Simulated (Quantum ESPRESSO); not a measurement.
# CdS (Hawleyite): modes at Γ and the response to a field

Which modes does CdS (Hawleyite) have at the zone centre?

Method: DFT LDA, scalar-relativistic, plane waves, GBRV ultrasoft pseudopotentials, in Quantum ESPRESSO 7.5.

Report form: the programs' logs are mostly left out.

## (1) Starting point

The structure is cubic, space group F-43m (No. 216). The conventional cell has a = 5.833 Å, b = 5.833 Å, c = 5.833 Å, α = 90.00°, β = 90.00°, γ = 90.00°. Nearest to Cd lie 4 S at 2.53 Å. Nearest to S lie 4 Cd at 2.53 Å. Farther neighbours and most contacts between anions are not listed.

## (2) A probe with smearing

A cheap run with smearing and empty bands tells whether the crystal has a gap, which decides between fixed occupations and smearing later on.

The input, probe.in:

```
 &control
    calculation='scf',
    prefix='x',
    outdir='./tmp',
    pseudo_dir='./pseudo',
    tprnfor=.true.,
    tstress=.true.,
    verbosity='high',
 /
 &system
    ibrav=0,
    nat=2,
    ntyp=2,
    ecutwfc=50.0,
    ecutrho=400.0,
    occupations='smearing',
    smearing='gaussian',
    degauss=0.01,
 /
 &electrons
    conv_thr=1.0d-07,
    mixing_beta=0.7,
    electron_maxstep=100,
 /
ATOMIC_SPECIES
 Cd    112.4140  Cd.upf
 S      32.0600  S.upf
CELL_PARAMETERS angstrom
    -2.916500000    0.000000000    2.916500000
     0.000000000    2.916500000    2.916500000
    -2.916500000    2.916500000    0.000000000
ATOMIC_POSITIONS crystal
 Cd     0.000000000   0.000000000   0.000000000
 S      0.250000000   0.250000000   0.250000000
K_POINTS automatic
 6 6 6 0 0 0
```

Launch:

```sh
> OMP_NUM_THREADS=1 mpirun -n 4 pw.x -nk 4 -in probe.in > probe.out
```

Run time: 4.6 s. Hardware: 4 MPI ranks of Arm Neoverse V1, shared host; 18 s of CPU time.

Numbers from this step:

```yaml
volume_per_atom: 24.81 Å³
pressure: -2.464 GPa
gap_on_the_k_mesh: 0.8287 eV
```

A gap of 0.83 eV opens on this mesh, so the crystal is taken as an insulator; the start stands at -2.5 GPa.

## (3) Relaxation

The relaxation runs at a cutoff a fifth above that of the response, since stress converges more slowly with the basis than frequencies do. Forces and stress are brought to rest with tight thresholds.

The input, relax.in:

```
 &control
    calculation='vc-relax',
    prefix='x',
    outdir='./tmp',
    pseudo_dir='./pseudo',
    tprnfor=.true.,
    tstress=.true.,
    forc_conv_thr=2.0d-05,
    etot_conv_thr=1.0d-07,
    nstep=40,
 /
 &system
    ibrav=0,
    nat=2,
    ntyp=2,
    ecutwfc=60,
    ecutrho=480.0,
    occupations='fixed',
    nbnd=11,
 /
 &electrons
    conv_thr=1.0d-11,
    mixing_beta=0.7,
    electron_maxstep=100,
 /
 &ions
 /
 &cell
    press_conv_thr=0.2,
 /
ATOMIC_SPECIES
 Cd    112.4140  Cd.upf
 S      32.0600  S.upf
CELL_PARAMETERS angstrom
    -2.916500000    0.000000000    2.916500000
     0.000000000    2.916500000    2.916500000
    -2.916500000    2.916500000    0.000000000
ATOMIC_POSITIONS crystal
 Cd     0.000000000   0.000000000   0.000000000
 S      0.250000000   0.250000000   0.250000000
K_POINTS automatic
 8 8 8 0 0 0
```

Launch:

```sh
> OMP_NUM_THREADS=1 mpirun -n 4 pw.x -nk 4 -in relax.in > relax.out
```

Run time: 57 s. Hardware: 4 MPI ranks; 3.8 min of CPU time.

The steps of the relaxation:

| step | energy less that of the first step (eV) | largest force (eV/Å) | pressure (GPa) | volume (Å³) |
| --- | --- | --- | --- | --- |
| 1 | 0.0000 | 0.0000 | -2.79 | 49.62 |
| 2 | -0.0103 | 0.0000 | -1.91 | 48.91 |
| 3 | -0.0181 | 0.0000 | -0.47 | 47.87 |
| 4 | -0.0185 | 0.0000 | 0.03 | 47.54 |
| 5 | -0.0185 | 0.0000 | 0.00 | 47.56 |
| 6 | -0.0103 | 0.0000 | -0.10 | 47.56 |

| conventional cell, symmetrised | before | after | change |
| --- | --- | --- | --- |
| a (Å) | 5.833 | 5.751 | -1.4 % |
| b (Å) | 5.833 | 5.751 | -1.4 % |
| c (Å) | 5.833 | 5.751 | -1.4 % |
| volume (Å³/atom) | 24.81 | 23.78 | -4.1 % |

The relaxed structure:

```
CELL_PARAMETERS angstrom
-2.87565 0.00000 2.87565
0.00000 2.87565 2.87565
-2.87565 2.87565 0.00000
ATOMIC_POSITIONS crystal
Cd 0.00000 0.00000 0.00000
S 0.25000 0.25000 0.25000
```

The last row of the table of steps is pw.x's closing run on a basis chosen anew for the final cell, so its energy can jump.

Read from the output:

| Item | Value |
| --- | --- |
| volume per atom | 23.78 Å³ |
| pressure | -0.1000 GPa |
| gap on the k-mesh | 0.9177 eV |

The volume changes by -4.1 % from the cell with which this run began.

## (4) Relaxing the cell and atoms

A variable-cell run keeps the plane waves of its start, so its end shows a stress on a fresh basis; a second run from that cell removes it.

relax.in, as its differences from that of step 3:

```diff
@@ -34,5 +34,5 @@
 CELL_PARAMETERS angstrom
-    -2.916500000    0.000000000    2.916500000
-     0.000000000    2.916500000    2.916500000
-    -2.916500000    2.916500000    0.000000000
+    -2.875645246    0.000000000    2.875645246
+     0.000000000    2.875645246    2.875645246
+    -2.875645246    2.875645246    0.000000000
 ATOMIC_POSITIONS crystal
```

Run time: 44 s. Hardware: 4 MPI ranks.

Little changed from the start: no atom moved by 0.005 Å and no cell edge by 0.1 %.

The last row of the table of steps is pw.x's closing run on a basis chosen anew for the final cell, so its energy can jump.

Read from the output:

```
volume per atom   : 23.75 Å³
pressure          : -0.003000 GPa
gap on the k-mesh : 0.9204 eV
```

## (5) Ground state

Perturbation theory inherits every error of the wavefunctions, so the threshold is set near the limit of the arithmetic. With a gap, occupations are fixed, which also allows the response to an electric field.

The input, scf.in:

```
 &control
    calculation='scf',
    prefix='x',
    outdir='./tmp',
    pseudo_dir='./pseudo',
    tprnfor=.true.,
    tstress=.true.,
 /
 &system
    ibrav=0,
    nat=2,
    ntyp=2,
    ecutwfc=50.0,
    ecutrho=400.0,
    occupations='fixed',
    nbnd=11,
 /
 &electrons
    conv_thr=1.0d-12,
    mixing_beta=0.7,
    electron_maxstep=100,
 /
ATOMIC_SPECIES
 Cd    112.4140  Cd.upf
 S      32.0600  S.upf
CELL_PARAMETERS angstrom
    -2.874320204    0.000000000    2.874320204
     0.000000000    2.874320204    2.874320204
    -2.874320204    2.874320204    0.000000000
ATOMIC_POSITIONS crystal
 Cd     0.000000000   0.000000000   0.000000000
 S      0.250000000   0.250000000   0.250000000
K_POINTS automatic
 8 8 8 0 0 0
```

Launch:

```sh
> OMP_NUM_THREADS=1 mpirun -n 4 pw.x -nk 4 -in scf.in > scf.out
```

Elapsed: 9 s, on 4 MPI ranks.

Read from the output:

```
pressure          : 0.2930 GPa
gap on the k-mesh : 0.9195 eV
```

The cell stands at 0.29 GPa, close enough for stiff modes, while soft ones can move.

## (6) Zone-centre response

At q = 0 one unit cell holds all displacements; symmetry groups them into irreducible representations that are solved one by one. The response to a field gives ε∞ and the Born charges, which polar modes need.

The input, ph.in:

```
phonons
 &inputph
    prefix='x',
    outdir='./tmp',
    fildyn='g.dyn',
    tr2_ph=1.0d-18,
    epsil=.true.,
 /
0.000000000000 0.000000000000 0.000000000000
```

Launch:

```sh
> OMP_NUM_THREADS=1 mpirun -n 4 ph.x -nk 4 -in ph.in > ph.out
```

The job ended after 2.3 min (4 MPI ranks; 9.1 min of CPU time).

Read from the output:

```
miss of the charge sum rule                                       : 0.02594 e
largest acoustic frequency at the zone centre before the sum rule : -6.56 cm⁻¹
highest optical zone-centre mode (no LO-TO term)                  : 248.3 cm⁻¹
lowest optical zone-centre mode                                   : 248.3 cm⁻¹
mean high-frequency dielectric constant                           : 7.623
largest Born charge in size (third of the trace)                  : 2.192 e
```

Born charge (rows field, columns displacement), before the sum rule (e), principal values of the symmetric part by kind of site:

| atom | atoms with these values | low | middle | high | mean |
| --- | --- | --- | --- | --- | --- |
| Cd1 | 1 | 2.17 | 2.17 | 2.17 | 2.17 |
| S2 | 1 | -2.19 | -2.19 | -2.19 | -2.19 |

In full for Cd1:

```
2.17 0.00 0.00
0.00 2.17 0.00
0.00 0.00 2.17
```

High-frequency dielectric tensor:

```
7.62 0.00 0.00
0.00 7.62 0.00
0.00 0.00 7.62
```

The acoustic modes at Γ come out as far as 6.6 cm⁻¹ from zero, where they should vanish, a small numerical error; the Born charges miss their sum rule by 0.026 e, which is fair.

## (7) Modes with the sum rule

A rigid shift of the crystal must cost nothing, but grids and finite bases break this; the acoustic sum rule is imposed before the matrix is diagonalised again. With Born charges the intensities follow, and the static dielectric tensor.

The input, dynmat.in:

```
 &input
    fildyn='g.dyn',
    asr='simple',
    fileig='dynmat.eig',
    lperm=.true.,
 /
```

Launch:

```sh
> dynmat.x -in dynmat.in > dynmat.out
```

Run time: 0.46 s. Hardware: 1 thread.

Read from the output:

- highest optical zone-centre mode (no LO-TO term): 248.4 cm⁻¹
- lowest optical zone-centre mode: 248.4 cm⁻¹
- mean static dielectric constant: 10.82

Unit eigenvectors of the mass-weighted matrix after the sum rule; no LO-TO term. Modes at Γ, with each element's share of the kinetic energy:

| mode | frequency (cm⁻¹) | symmetry | Cd % | S % |
| --- | --- | --- | --- | --- |
| 1 | 0.0 | acoustic | 78 | 22 |
| 2 | 0.0 | acoustic | 78 | 22 |
| 3 | 0.0 | acoustic | 78 | 22 |
| 4 | 248.4 | T2 | 22 | 78 |
| 5 | 248.4 | T2 | 22 | 78 |
| 6 | 248.4 | T2 | 22 | 78 |

Displacements in mode 5 (248.4 cm⁻¹), the largest set to 1:
```
Cd1  0.00  0.00 -0.29
S2   0.00  0.00  1.00
```

Degenerate modes summed, no LO-TO term. Lines of the infrared spectrum (strongest = 100):

| position (cm⁻¹) | lines merged | label | IR intensity, relative |
| --- | --- | --- | --- |
| 248 | 3 | T2 | 100 |

Static dielectric tensor (ions relaxed, fixed cell):

```
10.82  0.00  0.00
 0.00 10.82  0.00
 0.00  0.00 10.82
```

The rule moves no optical mode by more than 0.2 cm⁻¹.

## (8) Modes along a direction of q (1 0 0)

A longitudinal polar mode sets up a macroscopic field that stiffens it; the term hangs on the direction from which q goes to zero.

The input, dynmat.in:

```
 &input
    fildyn='g.dyn',
    asr='simple',
    fileig='dynmat.eig',
    q(1)=1.0,
    q(2)=0.0,
    q(3)=0.0,
 /
```

Launch:

```sh
> dynmat.x -in dynmat.in > dynmat.out
```

Wall time 0.45 s (1 thread).

Numbers from this step:

| Item | Value |
| --- | --- |
| highest mode moved by the LO-TO term | 295.9 cm⁻¹ |

Zone-centre frequencies as printed; negative means imaginary. Modes:

| mode | frequency (cm⁻¹) |
| --- | --- |
| 1 | 0 |
| 2 | 0 |
| 3 | 0 |
| 4 | 248.4 |
| 5 | 248.4 |
| 6 | 295.9 |

The field moves one mode, from 248 to 296 cm⁻¹; the others stay.

## (9) Summary of results

```yaml
space_group_after_relaxation: F-43m
volume_per_atom: 23.7 Å³
gap_on_the_k_mesh: 0.920 eV
highest_optical_zone_centre_mode_no_lo_to_term: 248.4 cm⁻¹
highest_mode_moved_by_the_lo_to_term_probably_not_converged_in_the_k_mesh: 295.9 cm⁻¹
mean_high_frequency_dielectric_constant_probably_not_converged_in_the_k_mesh: 7.62
largest_born_charge_in_size_third_of_the_trace_probably_not_converged_in_the_k_mesh: 2.19 e
mean_static_dielectric_constant_probably_not_converged_in_the_k_mesh: 10.8
imaginary_optical_modes_at_the_zone_centre_no_q_mesh_in_this_session: none
```

In words: At the LDA level the optical modes of CdS (Hawleyite) at the zone centre (no LO-TO term) lie at 248 cm⁻¹. Along the directions run, the highest mode that the macroscopic field moves lies at 296 cm⁻¹. Lattice motion raises the mean dielectric constant from 7.623 to 10.82. ε∞, the Born charges and what follows from them are probably not converged in the k mesh. The Lyddane-Sachs-Teller relation holds: (ωLO/ωTO)² is 1.42 and ε₀/ε∞ is 1.42. These are harmonic frequencies at zero temperature: anharmonic shifts and linewidths and thermal expansion are left out.

[Host names and launcher messages were left out of these logs when they were recorded.]

[Logs are printed without paths, hosts, clocks, repeated set-up lines and the standing remarks that a program may print on its own settings, such as how far it seeks lower states.]

[Hosts, paths, dates, database ids (printed as entryN), source tags and the programs' standing remarks are cut or masked in the printed files.]
